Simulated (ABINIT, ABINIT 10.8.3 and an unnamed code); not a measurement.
**Cl (Cmce): one GW calculation in two programs**

Wanted: a cross-check of GW on Cl (Cmce) between programs and kinds of potentials.

Program: ABINIT 10.8.3 and the unnamed code. Level of theory: PBE and many-body steps on it, plane waves. Results are calculated unless marked as measured.

### 1. The structure

It takes space group Cmce (No. 64, orthorhombic). Conventional cell: a = 6.290 Å, b = 4.500 Å, c = 8.210 Å, α = 90.00°, β = 90.00°, γ = 90.00°. Nearest to Cl lie 1 Cl at 2.02 Å.

As a file:

```cif
data_structure
_symmetry_space_group_name_H-M 'Cmce'
_symmetry_Int_Tables_number 64
_cell_length_a 6.2900
_cell_length_b 4.5000
_cell_length_c 8.2100
_cell_angle_alpha 90.000
_cell_angle_beta 90.000
_cell_angle_gamma 90.000
_cell_volume 232.38
loop_
_atom_site_label
_atom_site_type_symbol
_atom_site_symmetry_multiplicity
_atom_site_Wyckoff_symbol
_atom_site_fract_x
_atom_site_fract_y
_atom_site_fract_z
_atom_site_occupancy
Cl1 Cl 8 f 0.50000 0.63000 0.10000 1
```

The cell and positions come from the Crystallography Open Database and are kept as given unless a step says otherwise.

### 2. Empty states on the mesh, 4×4×1 mesh, 222 bands

This step: ABINIT 10.8.3; DFT, PBE, plane waves, norm-conserving pseudopotentials.

The sums over transitions need many empty states on a uniform mesh; this step solves for them.

Input file run.abi:

```
acell 3*1.0 Angstrom
rprim 
  3.145000000000 -2.250000000000 0.000000000000
  3.145000000000 2.250000000000 0.000000000000
  0.000000000000 0.000000000000 8.210000000000
ntypat 1
znucl 17
natom 4
typat 1 1 1 1
xred 
  0.870000000000 0.130000000000 0.100000000000
  0.630000000000 0.370000000000 0.600000000000
  0.130000000000 0.870000000000 0.900000000000
  0.370000000000 0.630000000000 0.400000000000
pp_dirpath "pseudos"
pseudos "Cl.upf"
ecut 25
ngkpt 4 4 1
nshiftk 1
shiftk 0 0 0
kptopt 1
chksymbreak 0
iscf -2
irdden 1
istwfk *1
nband 222
nbdbuf 20
tolwfr 1e-09
nstep 60
prtvol 0
indata_prefix "in"
outdata_prefix "out"
tmpdata_prefix "tmp"
```

The run is started by

```
$ OMP_NUM_THREADS=1 mpirun -n 4 abinit run.abi > log
```

Numbers of over 12 decimals in the logs are rounded to 6 here.

Output:

```text
.Version 10.8.3 of ABINIT. v10.8.2 released Aug 2026.

 Symmetries : space group Cm c a (# 64); Bravais oC (1-face-center ortho.)
[... echo of the input left out ...]
== DATASET  1 ==================================================================
-   mpi_nproc: 4, omp_nthreads: 1 (-1 if OMP is not activated)

--- !DatasetInfo
iteration_state: {dtset: 1, }
dimensions: {natom: 4, nkpt: 7, mband: 222, nsppol: 1, nspinor: 1, nspden: 1, mpw: 4689, }
cutoff_energies: {ecut:  25.0, pawecutdg:  -1.0, }
[...]
2.77136    2.78751    2.80373    2.80383    2.80993    2.82451    2.82457    2.82656
   2.83195    2.84388    2.84518    2.85232    2.85275    2.87123    2.88282    2.88811
   2.91026    2.91097    2.91229    2.95392    2.95556    3.00037
 prteigrs : prtvol=0 or 1, do not print more k-points.

== END DATASET(S) ==============================================================
================================================================================

 -outvars: echo values of variables after computation  --------
            nband         222
             nkpt           7
          spgroup          64
 [... the other variables as echoed above ...]

 Calculation completed.
```

Elapsed: 83 s, on 4 MPI ranks of Intel Xeon Platinum 8488C (Sapphire Rapids), shared host; peak memory 0.46 GiB.

This step gave:

| Property | Result |
| --- | --- |
| gap | 2.469 eV |
| k of the valence top | 0.5, 0.5, 0 |
| k of the conduction bottom | 0, 0, 0 |
| least direct gap | 2.525 eV |
| k points computed | 7 |
| lowest point of the top converged band, above the valence top | 75.1355 eV |

On this mesh the gap is 2.469 eV.

The density comes from a self-consistent run that is not shown.

### 3. Screening, 4×4×1 mesh, 91 bands, screening to 114.3 eV

The RPA dielectric matrix is built and inverted for each q.

This step: RPA screening on PBE, plane waves, norm-conserving pseudopotentials.

run.abi: that of step 2 with these lines changed.

```diff
@@ -22,10 +22,11 @@
 chksymbreak 0
-iscf -2
-irdden 1
 istwfk *1
-nband 222
-nbdbuf 20
-tolwfr 1e-09
-nstep 60
-prtvol 0
+occopt 1
+irdwfk 1
+optdriver 3
+nband 91
+ecuteps 4.2
+inclvkb 2
+awtr 1
+symchi 1
 indata_prefix "in"
```

Output:

```text
.Version 10.8.3 of ABINIT. v10.8.2 released Aug 2026.

 Symmetries : space group Cm c a (# 64); Bravais oC (1-face-center ortho.)
[... echo of the input left out ...]
== DATASET  1 ==================================================================
-   mpi_nproc: 4, omp_nthreads: 1 (-1 if OMP is not activated)

--- !DatasetInfo
iteration_state: {dtset: 1, }
dimensions: {natom: 4, nkpt: 7, mband: 91, nsppol: 1, nspinor: 1, nspden: 1, mpw: 4689, }
cutoff_energies: {ecut:  25.0, pawecutdg:  -1.0, }
electrons: {nelect:   2.80000000E+01, charge:   0.00000000E+00, occopt:   1.00000000E+00, tsmear:   1.00000000E-02, }

 SCREENING: Calculation of the susceptibility and dielectric matrices

 Based on a program developped by R.W. Godby, V. Olevano, G. Onida, and L. Reining.
 Incorporated in ABINIT by V. Olevano, G.-M. Rignanese, and M. Torrent.
.Using double precision arithmetic ; gwpc =  8

[... cell and pseudopotentials left out ...]
--------------------------------------------------------------------------------

 ==== K-mesh for the wavefunctions ====
 Number of points in the irreducible wedge :     7
[... list of points left out ...]
 Together with  8 symmetry operations and time-reversal symmetry
 yields    16 points in the full Brillouin Zone.

 ==== Q-mesh for the screening function ====
 Number of points in the irreducible wedge :     7
[... list of points left out ...]
 Together with  8 symmetry operations and time-reversal symmetry
 yields    16 points in the full Brillouin Zone.

 setmesh: FFT mesh size selected  =    24x   24x   50
          total number of points  =        28800

 vcoul_init : cutoff-mode = AUXILIARY_FUNCTION
 q-points for optical limit:   1
     1)      0.000010    0.000020    0.000030

- screening: taking advantage of time-reversal symmetry
- Maximum band index for partially occupied states nbvw = 14
- Remaining bands to be divided among processors   nbcw = 77
- Number of bands treated by each node ~19

 Number of electrons calculated from density =   28.0000; Expected =   28.0000
 average of density, n =  0.035710
 r_s =    1.8838
 omega_plasma =   18.2284 [eV]

 calculating chi0 at frequencies [eV] :
  1    0.000000E+00    0.000000E+00
  2    0.000000E+00    1.822838E+01

--------------------------------------------------------------------------------
  q-point number  1        q = ( 0.000000, 0.000000, 0.000000) [r.l.u.]
--------------------------------------------------------------------------------
[... chi0 elements left out ...]
 For q-point:  0.000010 0.000020 0.000030
  dielectric constant =   2.6766
  dielectric constant without local fields =   3.3072

  Average fulfillment of the sum rule on Im[epsilon] for q-point    1 :     64.27  [%]
[... wings left out ...]
  q-point number  2        q = ( 0.250000, 0.000000, 0.000000) [r.l.u.]
--------------------------------------------------------------------------------
[... chi0 elements left out ...]
  Average fulfillment of the sum rule on Im[epsilon] for q-point    2 :     69.93  [%]

 [... 5 further q-points ...]
```

Run time: 21 s. Hardware: 4 MPI ranks; peak memory 0.85 GiB.

This step gave:

- ε∞ with local fields, on this mesh, along the program's q direction: 2.677
- the same without local fields: 3.307
- plasma frequency: 18.23 eV
- plane waves in the screening matrix: 329

Local fields lower ε∞ by 19 %. On a Γ-centred mesh this coarse the value itself is usually too large, while a short band sum pulls it down.

### 4. ABINIT, norm-conserving, Godby-Needs plasmon pole

The self-energy is evaluated for the states that the input lists, and the levels follow from it, in one-shot runs by the linearised quasiparticle equation.

This step: G0W0 on PBE, plane waves, norm-conserving pseudopotentials.

run.abi: that of step 3 with these lines changed.

```diff
@@ -25,8 +25,17 @@
 irdwfk 1
-optdriver 3
+optdriver 4
 nband 91
+gwcalctyp 0
+ecutsigx 25
+symsigma 1
+nkptgw 2
+kptgw 
+  0.5000000000 0.5000000000 0.0000000000
+  0.0000000000 0.0000000000 0.0000000000
+bdgw 
+  13 16
+  13 16
 ecuteps 4.2
-inclvkb 2
-awtr 1
-symchi 1
+irdscr 1
+ppmodel 1
 indata_prefix "in"
```

Output:

```text
.Version 10.8.3 of ABINIT. v10.8.2 released Aug 2026.

 Symmetries : space group Cm c a (# 64); Bravais oC (1-face-center ortho.)
[... echo of the input left out ...]
== DATASET  1 ==================================================================
-   mpi_nproc: 4, omp_nthreads: 1 (-1 if OMP is not activated)

--- !DatasetInfo
iteration_state: {dtset: 1, }
dimensions: {natom: 4, nkpt: 7, mband: 91, nsppol: 1, nspinor: 1, nspden: 1, mpw: 4689, }
cutoff_energies: {ecut:  25.0, pawecutdg:  -1.0, }
electrons: {nelect:   2.80000000E+01, charge:   0.00000000E+00, occopt:   1.00000000E+00, tsmear:   1.00000000E-02, }

 SIGMA: Calculation of the GW corrections

 Based on a program developped by R.W. Godby, V. Olevano, G. Onida, and L. Reining.
 Incorporated in ABINIT by V. Olevano, G.-M. Rignanese, and M. Torrent.
.Using double precision arithmetic ; gwpc =  8

[... cell and pseudopotentials left out ...]
--------------------------------------------------------------------------------

 ==== K-mesh for the wavefunctions ====
 Number of points in the irreducible wedge :     7
[... list of points left out ...]
 Together with  8 symmetry operations and time-reversal symmetry
 yields    16 points in the full Brillouin Zone.

 ==== Q-mesh for screening function ====
 Number of points in the irreducible wedge :     7
[... list of points left out ...]
 Together with  8 symmetry operations and time-reversal symmetry
 yields    16 points in the full Brillouin Zone.

 vcoul_init : cutoff-mode = AUXILIARY_FUNCTION
 q-points for optical limit:   1
     1)      0.000010    0.000020    0.000030
 setmesh: FFT mesh size selected  =    36x   36x   72
          total number of points  =        93312

 Number of electrons calculated from density =   28.0000; Expected =   28.0000
 average of density, n =  0.035710
 r_s =    1.8838
 omega_plasma =   18.2284 [eV]

 === KS Band Gaps ===
  >>>> For spin  1
   Minimum direct gap =   2.5251 [eV], located at k-point      :   0.0000  0.0000  0.0000
   Fundamental gap    =   2.4691 [eV], Top of valence bands at :   0.5000  0.5000  0.0000
                                       Bottom of conduction at :   0.0000  0.0000  0.0000
 SIGMA fundamental parameters:
 PLASMON POLE MODEL  1
 number of plane-waves for SigmaX                 4675
 number of plane-waves for SigmaC and W            329
 number of plane-waves for wavefunctions          4675
 number of bands                                    91
 number of independent spin polarizations            1
 number of spinorial components                      1
 number of k-points in IBZ                           7
 number of q-points in IBZ                           7
 number of symmetry operations                       8
 number of k-points in BZ                           16
 number of q-points in BZ                           16
 number of frequencies for dSigma/dE                 9
 frequency step for dSigma/dE [eV]                0.25
 number of omega for Sigma on real axis              0
 max omega for Sigma on real axis  [eV]           0.00
 zcut for avoiding poles [eV]                     0.10

 EPSILON^-1 parameters (SCR file):
 dimension of the eps^-1 matrix on file            329
 dimension of the eps^-1 matrix used               329
 number of plane-waves for wavefunctions          4675
 number of bands                                    91
 number of q-points in IBZ                           7
 number of frequencies                               2
 number of real frequencies                          1
 number of imag frequencies                          1

 matrix elements of self-energy operator (all in [eV])

 Perturbative Calculation

--- !SelfEnergy_ee
iteration_state: {dtset: 1, }
kpoint     : [   0.500,    0.500,    0.000, ]
spin       : 1
KS_gap     :    2.546
QP_gap     :    5.843
Delta_QP_KS:    3.297
data: !SigmaeeData |
     Band     E0 <VxcDFT>   SigX SigC(E0)      Z dSigC/dE  Sig(E)    E-E0       E
       13  -1.186 -14.316 -18.732   2.746   0.792  -0.263 -15.638  -1.322  -2.508
       14  -0.824 -14.673 -19.126   2.730   0.795  -0.258 -16.043  -1.369  -2.193
       15   1.722 -14.111  -8.947  -2.743   0.797  -0.255 -12.183   1.928   3.650
       16   1.912 -14.248  -9.061  -2.717   0.795  -0.258 -12.284   1.964   3.876

--- !SelfEnergy_ee
iteration_state: {dtset: 1, }
kpoint     : [   0.000,    0.000,    0.000, ]
spin       : 1
KS_gap     :    2.525
QP_gap     :    5.745
Delta_QP_KS:    3.220
data: !SigmaeeData |
     Band     E0 <VxcDFT>   SigX SigC(E0)      Z dSigC/dE  Sig(E)    E-E0       E
       13  -0.970 -14.511 -18.996   2.730   0.795  -0.258 -15.907  -1.396  -2.366
       14  -0.880 -14.707 -19.155   2.744   0.794  -0.259 -16.060  -1.353  -2.233
       15   1.645 -13.984  -8.922  -2.723   0.798  -0.253 -12.117   1.867   3.512
       16   2.208 -14.632  -9.221  -2.838   0.791  -0.264 -12.597   2.035   4.243

== END DATASET(S) ==============================================================
================================================================================

 -outvars: echo values of variables after computation  --------
           etotal      0.0000000000E+00
            nband          91
             nkpt           7
          spgroup          64
 [... the other variables as echoed above ...]

 Calculation completed.
```

Elapsed: 7.8 s, on 4 MPI ranks; peak memory 0.84 GiB.

This step gave:

```yaml
g0w0_gap_on_the_points_computed: 5.705 eV
starting_gap_on_the_mesh: 2.469 eV
k_of_the_valence_top: 0.5, 0.5, 0
k_of_the_conduction_bottom: 0, 0, 0
z_at_the_valence_top: 0.795
z_at_the_conduction_bottom: 0.798
least_direct_g0w0_gap_on_the_computed_points: 5.745 eV
```

The gap on the mesh goes from 2.47 eV to 5.71 eV, a correction of +3.24 eV.

### 5. Screening, 4×4×1 mesh, 91 bands, screening to 114.3 eV

This step: RPA screening on PBE, plane waves, norm-conserving pseudopotentials.

run.abi: that of step 4 with these lines changed.

```diff
@@ -25,17 +25,14 @@
 irdwfk 1
-optdriver 4
+optdriver 3
 nband 91
-gwcalctyp 0
-ecutsigx 25
-symsigma 1
-nkptgw 2
-kptgw 
-  0.5000000000 0.5000000000 0.0000000000
-  0.0000000000 0.0000000000 0.0000000000
-bdgw 
-  13 16
-  13 16
 ecuteps 4.2
-irdscr 1
-ppmodel 1
+inclvkb 2
+awtr 1
+symchi 1
+gwcalctyp 2
+nfreqre 16
+freqremax 40 eV
+nfreqim 8
+spmeth 1
+nomegasf 120
 indata_prefix "in"
```

Output:

```text
.Version 10.8.3 of ABINIT. v10.8.2 released Aug 2026.

 Symmetries : space group Cm c a (# 64); Bravais oC (1-face-center ortho.)
[... echo of the input left out ...]
== DATASET  1 ==================================================================
-   mpi_nproc: 4, omp_nthreads: 1 (-1 if OMP is not activated)

--- !DatasetInfo
iteration_state: {dtset: 1, }
dimensions: {natom: 4, nkpt: 7, mband: 91, nsppol: 1, nspinor: 1, nspden: 1, mpw: 4689, }
cutoff_energies: {ecut:  25.0, pawecutdg:  -1.0, }
electrons: {nelect:   2.80000000E+01, charge:   0.00000000E+00, occopt:   1.00000000E+00, tsmear:   1.00000000E-02, }

 SCREENING: Calculation of the susceptibility and dielectric matrices

 Based on a program developped by R.W. Godby, V. Olevano, G. Onida, and L. Reining.
 Incorporated in ABINIT by V. Olevano, G.-M. Rignanese, and M. Torrent.
.Using double precision arithmetic ; gwpc =  8

[... cell and pseudopotentials left out ...]
--------------------------------------------------------------------------------

 ==== K-mesh for the wavefunctions ====
 Number of points in the irreducible wedge :     7
[... list of points left out ...]
 Together with  8 symmetry operations and time-reversal symmetry
 yields    16 points in the full Brillouin Zone.

 ==== Q-mesh for the screening function ====
 Number of points in the irreducible wedge :     7
[... list of points left out ...]
 Together with  8 symmetry operations and time-reversal symmetry
 yields    16 points in the full Brillouin Zone.

 setmesh: FFT mesh size selected  =    24x   24x   50
          total number of points  =        28800

 vcoul_init : cutoff-mode = AUXILIARY_FUNCTION
 q-points for optical limit:   1
     1)      0.000010    0.000020    0.000030

- screening: taking advantage of time-reversal symmetry
- Maximum band index for partially occupied states nbvw = 14
- Remaining bands to be divided among processors   nbcw = 77
- Number of bands treated by each node ~19

 Number of electrons calculated from density =   28.0000; Expected =   28.0000
 average of density, n =  0.035710
 r_s =    1.8838
 omega_plasma =   18.2284 [eV]

 calculating chi0 at frequencies [eV] :
  1    0.000000E+00    0.000000E+00
  2    2.666667E+00    0.000000E+00
  3    5.333333E+00    0.000000E+00
[...]
23    0.000000E+00    4.642452E+01
 24    0.000000E+00    6.536623E+01

--------------------------------------------------------------------------------
  q-point number  1        q = ( 0.000000, 0.000000, 0.000000) [r.l.u.]
--------------------------------------------------------------------------------
[... chi0 elements left out ...]
  [... further frequencies ...]

 No. of calculated frequencies >  15, stop printing
 For q-point:  0.000010 0.000020 0.000030
  dielectric constant =   2.6826
  dielectric constant without local fields =   3.3137

  Average fulfillment of the sum rule on Im[epsilon] for q-point    1 :     64.28  [%]
[... wings left out ...]
  q-point number  2        q = ( 0.250000, 0.000000, 0.000000) [r.l.u.]
--------------------------------------------------------------------------------
[... chi0 elements left out ...]
  [... further frequencies ...]

 No. of calculated frequencies >  15, stop printing
  Average fulfillment of the sum rule on Im[epsilon] for q-point    2 :     69.94  [%]

 [... 5 further q-points ...]
```

Wall time 35 s (4 MPI ranks); peak memory 1.4 GiB; 2.3 min of CPU time.

Numbers from this step:

* ε∞ with local fields, on this mesh, along the program's q direction: 2.683
* the same without local fields: 3.314
* plasma frequency: 18.23 eV
* plane waves in the screening matrix: 329

(Part 1 of 2 ends here.)

[Paths, hosts, dates, memory and timing lines, banners, echoed tables and standing remarks are left out of the program output.]

[Logs are printed without paths, hosts, clocks, repeated set-up lines and the standing remarks that a program may print on its own settings, such as how far it seeks lower states.]

[Runs of the session that timed out or met a known fault of the program may be left out.]

[Hosts, paths, dates, database ids (printed as entryN), source tags and the programs' standing remarks are cut or masked in the printed files.]

[G0W0 gaps are taken among the corrected bands and points alone; a level outside them can change the order at an edge.]

[Where the unnamed code stands beside ABINIT at settings called matched, ABINIT's density can come from a denser mesh and the files from another edition; pairs whose starting gaps differed by over 0.03 eV were left out, so agreement reads better than it is.]
